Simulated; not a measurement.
# V_N in AlN (P6_3mc), charge 0, part 2 of 2

Aim: the structure, spin and electronic states of V_N in AlN (P6_3mc) with charge 0. The model is a cell of 96 host atoms with 1 N taken out.

Plane-wave PAW DFT, LDA; relaxation and single points of a defect supercell.

So far: The structure; Relaxing the atoms, LDA.

## Step 3: Single point

Level of this step: plane-wave PAW DFT, LDA; single point of a neutral defect supercell on the structure relaxed with LDA.

This run also reports how far each state near the gap is spread, and the spin density at the nuclei.

Input file q0_M1.point/input.yaml:

```yaml
crystal:
  checkpoint: "../q0_M1.relax_smeared.run"
  host: checkpoint
basis:
  ecutwfc: 420
  xc_grid: 2
hamiltonian:
  xc: lda
kpoints:
  mp_grid: { grid: [1, 1, 1] }
magnetization:
  spin_polarized: true
  initial_magnetization: 1
  spin_locking: { lock_magnetization: hard }
scf:
  occupations: { method: fermi_dirac, width: 0.01 }
  max_iter: 60
output:
  forces: true
  eigenvalues: true
  charged_corrections:
    epsilon: [4.45, 4.45, 4.68]
    static_epsilon: [7.99, 7.99, 9.48]
    defect_position: [0.5, 0.666667, 0.440986]
  eigenstates: { localisation: true }
  populations: true
  efg: {}
  band_densities: [{ bands: [v1, v1] }, { bands: [c1, c1] }]
  write_density: true
  write_potential: true
  volumetric_format: npy
  elf: true
checkpoint:
  write: "../q0_M1.point.run"
  compress: false
  write_wavefunctions: false
  write_every: 100000
```

Run with:

```console
$ dft run input.yaml --threads 4 --pin off --max-ram 9420MiB --backend cpu --events-out ev --progress --plain --runs-dir out
```

Numbers of over 12 decimals in the logs are rounded to 6 here.

Output:

```text
[...]
crystal.checkpoint: the structure is that of <dir>, a `relax` run, at its step 17: its result, under lda at a charge of 0 e; 95 atoms read, 0 with a starting moment; no density is read with it (checkpoint.read); crystal.structure_sha256 for this input is
[...]
Crystal: 95 atoms, lattice volume = 980.244 Å³
Basis set: ecut = 420 eV, 19239 PW (Γ), exchange–correlation on 144×144×144 points (8 copies of the dense FFT grid, shifted against one another)
Bands: 285, of which v1, the nominal top of the filled ones, is band 190 counted from 1 (189 counted from 0)
Symmetry: 1 space group operations
[...]
k-points: 1
[...]
Starting moments: Σ|m| = 1 μB on 95 of 95 sites
[...]
SCF iter   1: F=—  HF=-42403.542659 eV  |F-HF|=—  |Δ(HF+E_count)|=         —  Δρ=6.81e-2 (↑6.78e-2 ↓6.81e-2)  dr2=2.19e2  dr2_m=6.90e-2  M=1.000 μB ∫|m|=1.018 μB  β_m=0.30  ethr=3.10e-3  ⟨swp⟩=6.0  Hψ=2530  notcnv=0  defer=17
[...]
SCF iter  10: F=-42332.666348 eV  HF=-42332.666348 eV  |F-HF|=2.56e-8  |Δ(HF+E_count)|=   5.40e-8  Δρ=8.97e-7 (↑8.96e-7 ↓8.97e-7)  dr2=3.44e-8  dr2_m=6.05e-11  M=1.000 μB ∫|m|=1.050 μB  ethr=2.64e-11  ⟨swp⟩=25.0  Hψ=5241  notcnv=0
SCF 1 converged in 10 iterations: F = -42332.666348 eV  dr2 = 3.44e-8
[...]
SCF converged after 10 iterations
[...]
Magnetization: 1.0000 μB (190.0000 up, 189.0000 down)
Absolute magnetization: 1.0549 μB (∫|ρ↑−ρ↓|, with the PAW one-centre terms)
[...]
Per-site moments (μB) at R_I (Å): [(1.6489105044467764e-5, 0.772706), (8.771123625933478e-5, 0.773858), (0.000112052, 0.772636), [... 92 left out ...]
Free energy (F): -42332.666348 eV
[...]
Internal energy: -42332.666348 eV  (E = F + TS)
E sigma→0 (E₀):  -42332.666348 eV
Fermi energy:    10.672499 (↑ 10.793948, ↓ 9.098212) eV
[...]
--- Forces (eV/Å), atoms counted from 1 ---
  atom   1  Al    -0.00028187    -0.00162847    -0.00020482
  atom   2  Al    -0.00028569     0.00015582     0.00015417
  [... 27 atoms left out ...]
  atom  30  Al    -0.00133242     0.00048958     0.00266950
  [... 2 atoms left out ...]
  atom  33  N      0.00083659     0.00069711    -0.00062530
  [... 1 atom left out ...]
  atom  35  N      0.00056194    -0.00151083    -0.00006727
  [... 37 atoms left out ...]
  atom  73  Al     0.00142160     0.00217239     0.00283972
  [... 2 atoms left out ...]
  atom  76  Al    -0.00257257    -0.00387252     0.00025697
  atom  77  Al     0.00073466    -0.00009849    -0.00098358
  [... 2 atoms left out ...]
  atom  80  N      0.00186925     0.00092154    -0.00061427
  [... 2 atoms left out ...]
  atom  83  N      0.00235884     0.00097114     0.00078100
  atom  84  Al    -0.00136160    -0.00060555     0.00021068
  [... 5 atoms left out ...]
  atom  90  N      0.00075981     0.00098466     0.00007351
  [... 5 atoms left out ...]
  max |Σ_I F_I| component: 4.91e-6 eV/Å
--- PAW observables at the nuclei: V_zz in 10²¹ V/m², potentials from the cell's mean, atoms counted from 1 ---
  [... 58 lines on atoms farther from the defect left out ...]
  atom  30  Al V_zz =    +2.482327   η = 0.1240   by run symmetry: allowed
            electrostatic potential = -1231.484357 V   contact ρ = 9982.666932 e/Å³   contact ρ_s (e/Å³): all electrons +0.950802, valence +0.973545
  [... 4 lines on atoms farther from the defect left out ...]
  atom  33  N  V_zz =    +0.901394   η = 0.5794   by run symmetry: allowed
[...]
atom  35  N  V_zz =    +1.116762   η = 0.2832   by run symmetry: allowed
[...]
atom  73  Al V_zz =    +2.916170   η = 0.4912   by run symmetry: allowed
[...]
atom  76  Al V_zz =    +2.324823   η = 0.5761   by run symmetry: allowed
[...]
atom  77  Al V_zz =    +2.481512   η = 0.1233   by run symmetry: allowed
[...]
atom  80  N  V_zz =    +0.900774   η = 0.5776   by run symmetry: allowed
[...]
atom  83  N  V_zz =    +1.116864   η = 0.2817   by run symmetry: allowed
[...]
atom  84  Al V_zz =    +0.713531   η = 0.6894   by run symmetry: allowed
[...]
atom  90  N  V_zz =    +1.106404   η = 0.0885   by run symmetry: allowed
[...]
--- Band table (eV) ---
[...]
--- Löwdin populations: 95 sites ---
  site symbol       q [e]    m [muB]
     0     Al      1.9222     0.0001
     1     Al      1.9223     0.0004
  [... 27 atoms left out ...]
    29     Al      2.1909     0.1553
  [... 2 atoms left out ...]
    32      N      6.0006     0.0028
  [... 1 atom left out ...]
    34      N      5.9941     0.0001
  [... 37 atoms left out ...]
    72     Al      2.1767     0.1769
  [... 2 atoms left out ...]
    75     Al      2.1735     0.1205
    76     Al      2.1910     0.1553
  [... 2 atoms left out ...]
    79      N      6.0006     0.0028
  [... 2 atoms left out ...]
    82      N      5.9941     0.0001
    83     Al      1.9437     0.0159
  [... 5 atoms left out ...]
    89      N      5.9929    -0.0016
  [... 5 atoms left out ...]
  spilling = 0.008148 (of n_electrons = 379.000000)
--- Band densities, each state counted as filled ---
  window                                       electrons  max residual (eV)  cut levels
  bands: [v1, v1]                    1.000000 + 1.000000             1.1e-4           0
  bands: [c1, c1]                    1.000000 + 1.000000             1.6e-4           0
```

The job ended after 36 s (4 threads of Arm Neoverse V1, shared host; peak memory 1.7 GiB; 2.3 min of CPU time).

From eigenstates.tsv, first k-point; energies on the run's zero. The participation number counts the atoms that a state is spread over, of 95; bands count from 0.

```csv
spin,band,energy (eV),occupation,participation,largest share on,share
down,183,6.465,1.00,33.2,N79,0.04
down,184,6.473,1.00,38.2,N80,0.04
down,185,6.772,1.00,56.1,N22,0.03
down,186,6.773,1.00,57.2,N70,0.03
down,187,6.995,1.00,57.1,N11,0.03
down,188,7.258,1.00,13.2,Al76,0.13
down,189,10.939,0.00,12.4,Al73,0.16
down,190,11.294,0.00,14.0,Al76,0.17
down,191,11.405,0.00,12.3,Al30,0.15
down,192,11.601,0.00,92.2,N93,0.02
down,193,11.981,0.00,88.2,Al73,0.02
up,184,6.468,1.00,38.8,N44,0.04
up,185,6.766,1.00,55.7,N22,0.03
up,186,6.767,1.00,56.6,N46,0.03
up,187,6.986,1.00,59.8,N11,0.02
up,188,7.024,1.00,17.2,Al30,0.11
up,189,10.406,1.00,11.5,Al73,0.15
up,190,11.181,0.00,13.8,Al76,0.17
up,191,11.286,0.00,12.2,Al30,0.15
up,192,11.592,0.00,92.3,N93,0.02
up,193,11.947,0.00,85.0,Al73,0.03
up,194,11.962,0.00,86.1,Al73,0.03
```

Under LDA at the zone centre alone, the highest filled state is spin up, spread over 11 of 95 atoms, and the lowest empty one, 0.53 eV above it, is spin down, spread over 12 of 95 atoms.

Valence electrons by atom (Löwdin), nearest atoms first, with the excess over far atoms of the same element, which can also hold differences between inequivalent host sites (the log counts sites from 0):

```csv
atom,distance from the centre (Å),electrons,excess
Al76,1.83,2.173,0.252
Al30,1.85,2.191,0.269
Al77,1.85,2.191,0.269
Al73,1.90,2.177,0.255
N90,2.97,5.993,-0.021
N33,3.01,6.001,-0.013
N80,3.01,6.001,-0.013
N35,3.02,5.994,-0.020
```

The largest moments in the atoms' spheres: N79 0.04, N45 0.02, N91 0.02, Al73 0.02, N82 0.02, N12 0.02 μB.

Contact couplings A = (2/3) μ0 ge μB gN μN ρs / (2S h), for each element's most abundant magnetic isotope:

```csv
atom,isotope,distance from the centre (Å),contact spin density (e/Å³),A (MHz)
Al73,27Al,1.90,1.23,213.1
Al30,27Al,1.85,0.951,164.2
Al77,27Al,1.85,0.951,164.2
Al76,27Al,1.83,0.869,150.1
N79,14N,3.14,0.512,24.5
Al87,27Al,4.75,0.138,23.8
N45,14N,3.10,0.311,14.9
N91,14N,3.10,0.311,14.9
Al6,27Al,4.76,0.0808,14.0
Al53,27Al,4.76,0.0808,14.0
```

Spin density in the ac plane at fractional y = 0.667, through the centre, with atoms of Al and N within 0.45 Å of it.

Ten even steps from '0' (-0.002 e/Å³) to '9' (0.056 e/Å³), each cell a mean:
```
000000000000000000000000000000
000000000000000000000000000000
000000000000000000000000000000
000000000000000000000000000000
000000000000000000000111000000
000000000000000000001211000000
000000000000000000122210000000
000000000000000100297100000000
000000000000001221034100000000
000000000000012343100000000000
000000000000012467410000000000
000000000000001357400000000000
000000000000000023200000000000
000000000012221000000000000000
000000000023565310000000000000
000000000124799631000000000000
000000000123675321000000000000
000000000011221000000000000000
000000000000000000011000000000
000000000000000000000000000000
000000000000000000000000000000
000000000000000000000000000000
000000000000000000000000000000
000000000000000000000000000000
```
Columns run along a (10.7 Å), rows up along c (9.9 Å). Atoms in or near the plane, at fractional coordinates: Al at (0.00, 0.25), Al at (0.17, 0.50), N at (0.17, 0.19), N at (0.00, 0.44), Al at (0.00, 0.75), Al at (0.17, 0.00), N at (0.17, 0.69), N at (0.00, 0.94), Al at (0.50, 0.25), Al at (0.66, 0.51), N at (0.66, 0.19), Al at (0.50, 0.75), Al at (0.67, 0.00), N at (0.67, 0.70) and more.

Electrostatic potential energy in the ac plane at fractional y = 0.667, through the centre, with atoms of Al and N within 0.45 Å of it. With pseudopotentials it is smooth inside the atoms' cores, unlike the true potential.

Ten even steps from '0' (-41 eV) to '9' (12 eV), each cell a mean:
```
037677678999971037677679999961
027766689999960027766689999960
369988999999985369988999999985
789999999999987789999999999987
667999999999866667999999999866
876876899999867876875799999767
767610389999867766610289999867
678600289999976668610289999976
899854699999998889864799999998
999877899999999999877899999999
998766679999999998666679999999
688678768999999997688668999997
037677668999999998667679999971
027766689999999999766789999960
369988999999999999988999999985
789999999999987789999999999987
667999999999866667999999999866
876876899999768867876899999767
767610389999867767610389999867
678600289999976678500389999976
899854699999998899854799999998
999877899999999999877899999999
998666679999999998666679999999
688678668999997787688668999997
```
Columns run along a (10.7 Å; values clipped at the 3rd and 97th percentile), rows up along c (9.9 Å). Atoms in or near the plane, at fractional coordinates: Al at (0.00, 0.25), Al at (0.17, 0.50), N at (0.17, 0.19), N at (0.00, 0.44), Al at (0.00, 0.75), Al at (0.17, 0.00), N at (0.17, 0.69), N at (0.00, 0.94), Al at (0.50, 0.25), Al at (0.66, 0.51), N at (0.66, 0.19), Al at (0.50, 0.75), Al at (0.67, 0.00), N at (0.67, 0.70) and more.

Valence density in the ac plane at fractional y = 0.667, through the centre, with atoms of Al and N within 0.45 Å of it. It is the smooth field of the valence electrons, not physical close to the nuclei.

Values in e/Å³, 13 rows by 16 columns, each cell a mean:
```
3.0 0.8 0.1 0.1 0.1 0.1 0.3 2.3 3.0 0.8 0.1 0.1 0.1 0.1 0.3 2.2
1.4 0.4 0.1 0.1 0.1 0.1 0.2 1.1 1.4 0.4 0.1 0.1 0.1 0.1 0.2 1.0
0.2 0.3 0.4 0.3 0.1 0.1 0.1 0.2 0.2 0.3 0.4 0.4 0.1 0.1 0.1 0.2
0.1 0.7 2.6 1.9 0.3 0.1 0.1 0.1 0.1 0.7 2.7 2.0 0.3 0.1 0.1 0.1
0.1 0.5 2.1 1.5 0.2 0.1 0.1 0.1 0.1 0.5 1.9 1.4 0.2 0.1 0.1 0.1
0.2 0.2 0.3 0.3 0.1 0.1 0.1 0.1 0.1 0.2 0.3 0.2 0.1 0.1 0.1 0.2
2.0 0.6 0.1 0.1 0.1 0.1 0.1 0.2 0.2 0.2 0.1 0.1 0.1 0.1 0.3 1.4
2.6 0.7 0.1 0.1 0.1 0.1 0.1 0.2 0.2 0.2 0.1 0.1 0.1 0.1 0.3 1.9
0.5 0.2 0.1 0.1 0.1 0.1 0.1 0.2 0.2 0.2 0.1 0.1 0.1 0.0 0.1 0.4
0.1 0.5 1.3 0.9 0.2 0.1 0.1 0.1 0.1 0.5 1.4 0.9 0.2 0.1 0.1 0.1
0.1 0.8 3.0 2.2 0.3 0.1 0.1 0.1 0.2 0.9 3.1 2.0 0.3 0.1 0.1 0.1
0.1 0.3 0.9 0.7 0.1 0.1 0.1 0.1 0.1 0.3 0.9 0.6 0.1 0.0 0.1 0.1
0.7 0.3 0.1 0.1 0.1 0.1 0.2 0.5 0.7 0.3 0.1 0.1 0.1 0.1 0.2 0.5
```
Columns run along a (10.7 Å), rows up along c (9.9 Å). Atoms in or near the plane, at fractional coordinates: Al at (0.00, 0.25), Al at (0.17, 0.50), N at (0.17, 0.19), N at (0.00, 0.44), Al at (0.00, 0.75), Al at (0.17, 0.00), N at (0.17, 0.69), N at (0.00, 0.94), Al at (0.50, 0.25), Al at (0.66, 0.51), N at (0.66, 0.19), Al at (0.50, 0.75), Al at (0.67, 0.00), N at (0.67, 0.70) and more.

From the caveats of place-levels on the LDA run of this state at the zone centre alone, each cut to its opening words:

- charge 0 (1 μB): its only k-point is the zone centre, where a defect's energies can be off by tenths of an eV or more
- charge 0 (1 μB): its displacements don't fall off away from the defect: farther atoms stand 0.014 Å off the host's places

## Step 4: Outcome

| Item | Value |
| --- | --- |
| charge | 0 |
| total moment | 1.00 μB, locked in the input |
| energy gained in the first finished relaxation of this state as set up | 2.64 eV, from the randomly displaced start |
| largest displacement from the ideal sites | 0.11 Å |
| atoms nearest to the centre | Al 1.83, Al 1.85, Al 1.85, Al 1.90, N 2.97, N 3.01, N 3.01, N 3.02, N 3.02, Al 3.04 Å |
| highest filled state at the first k-point | spin up, spread over 11 of 95 atoms |
| lowest empty state at the first k-point | 0.53 eV above it, spin down, spread over 12 of 95 atoms |
| largest contact hyperfine coupling | 213 MHz (27Al, Al73) |

At charge 0 the cell relaxes by 2.64 eV from its start (a figure that depends in part on that start) in its first finished relaxation; after the last one (LDA) atoms stand up to 0.11 Å from the ideal sites; at the first k-point the highest filled state is spread over 11 of 95 atoms and the lowest empty one lies 0.53 eV above it. place-levels (LDA) holds charge 0 at 1 μB. The energy fell by 2.644 eV from the randomly displaced start; against the sites as typed, Al77 ends farthest off, by 0.11 Å, once the mean shift is taken out. Keep in mind: sampling at the zone centre alone can move energies of charged and open-shell states by tenths of an eV or more in cells of this size; LDA makes the gap too small and tends to spread out bound carriers.

[Logs are printed without paths, hosts, clocks, repeated set-up lines and the standing remarks that a program may print on its own settings, such as how far it seeks lower states.]

[Hosts, paths, dates, database ids (printed as entryN), source tags and the programs' standing remarks are cut or masked in the printed files.]

[A defect's name tells the site on which it was built; relaxed atoms can leave that site.]

[For some hosts the program warned that the k-mesh of the response run may be too coarse for force constants and the static dielectric constant; such warnings are not shown here.]
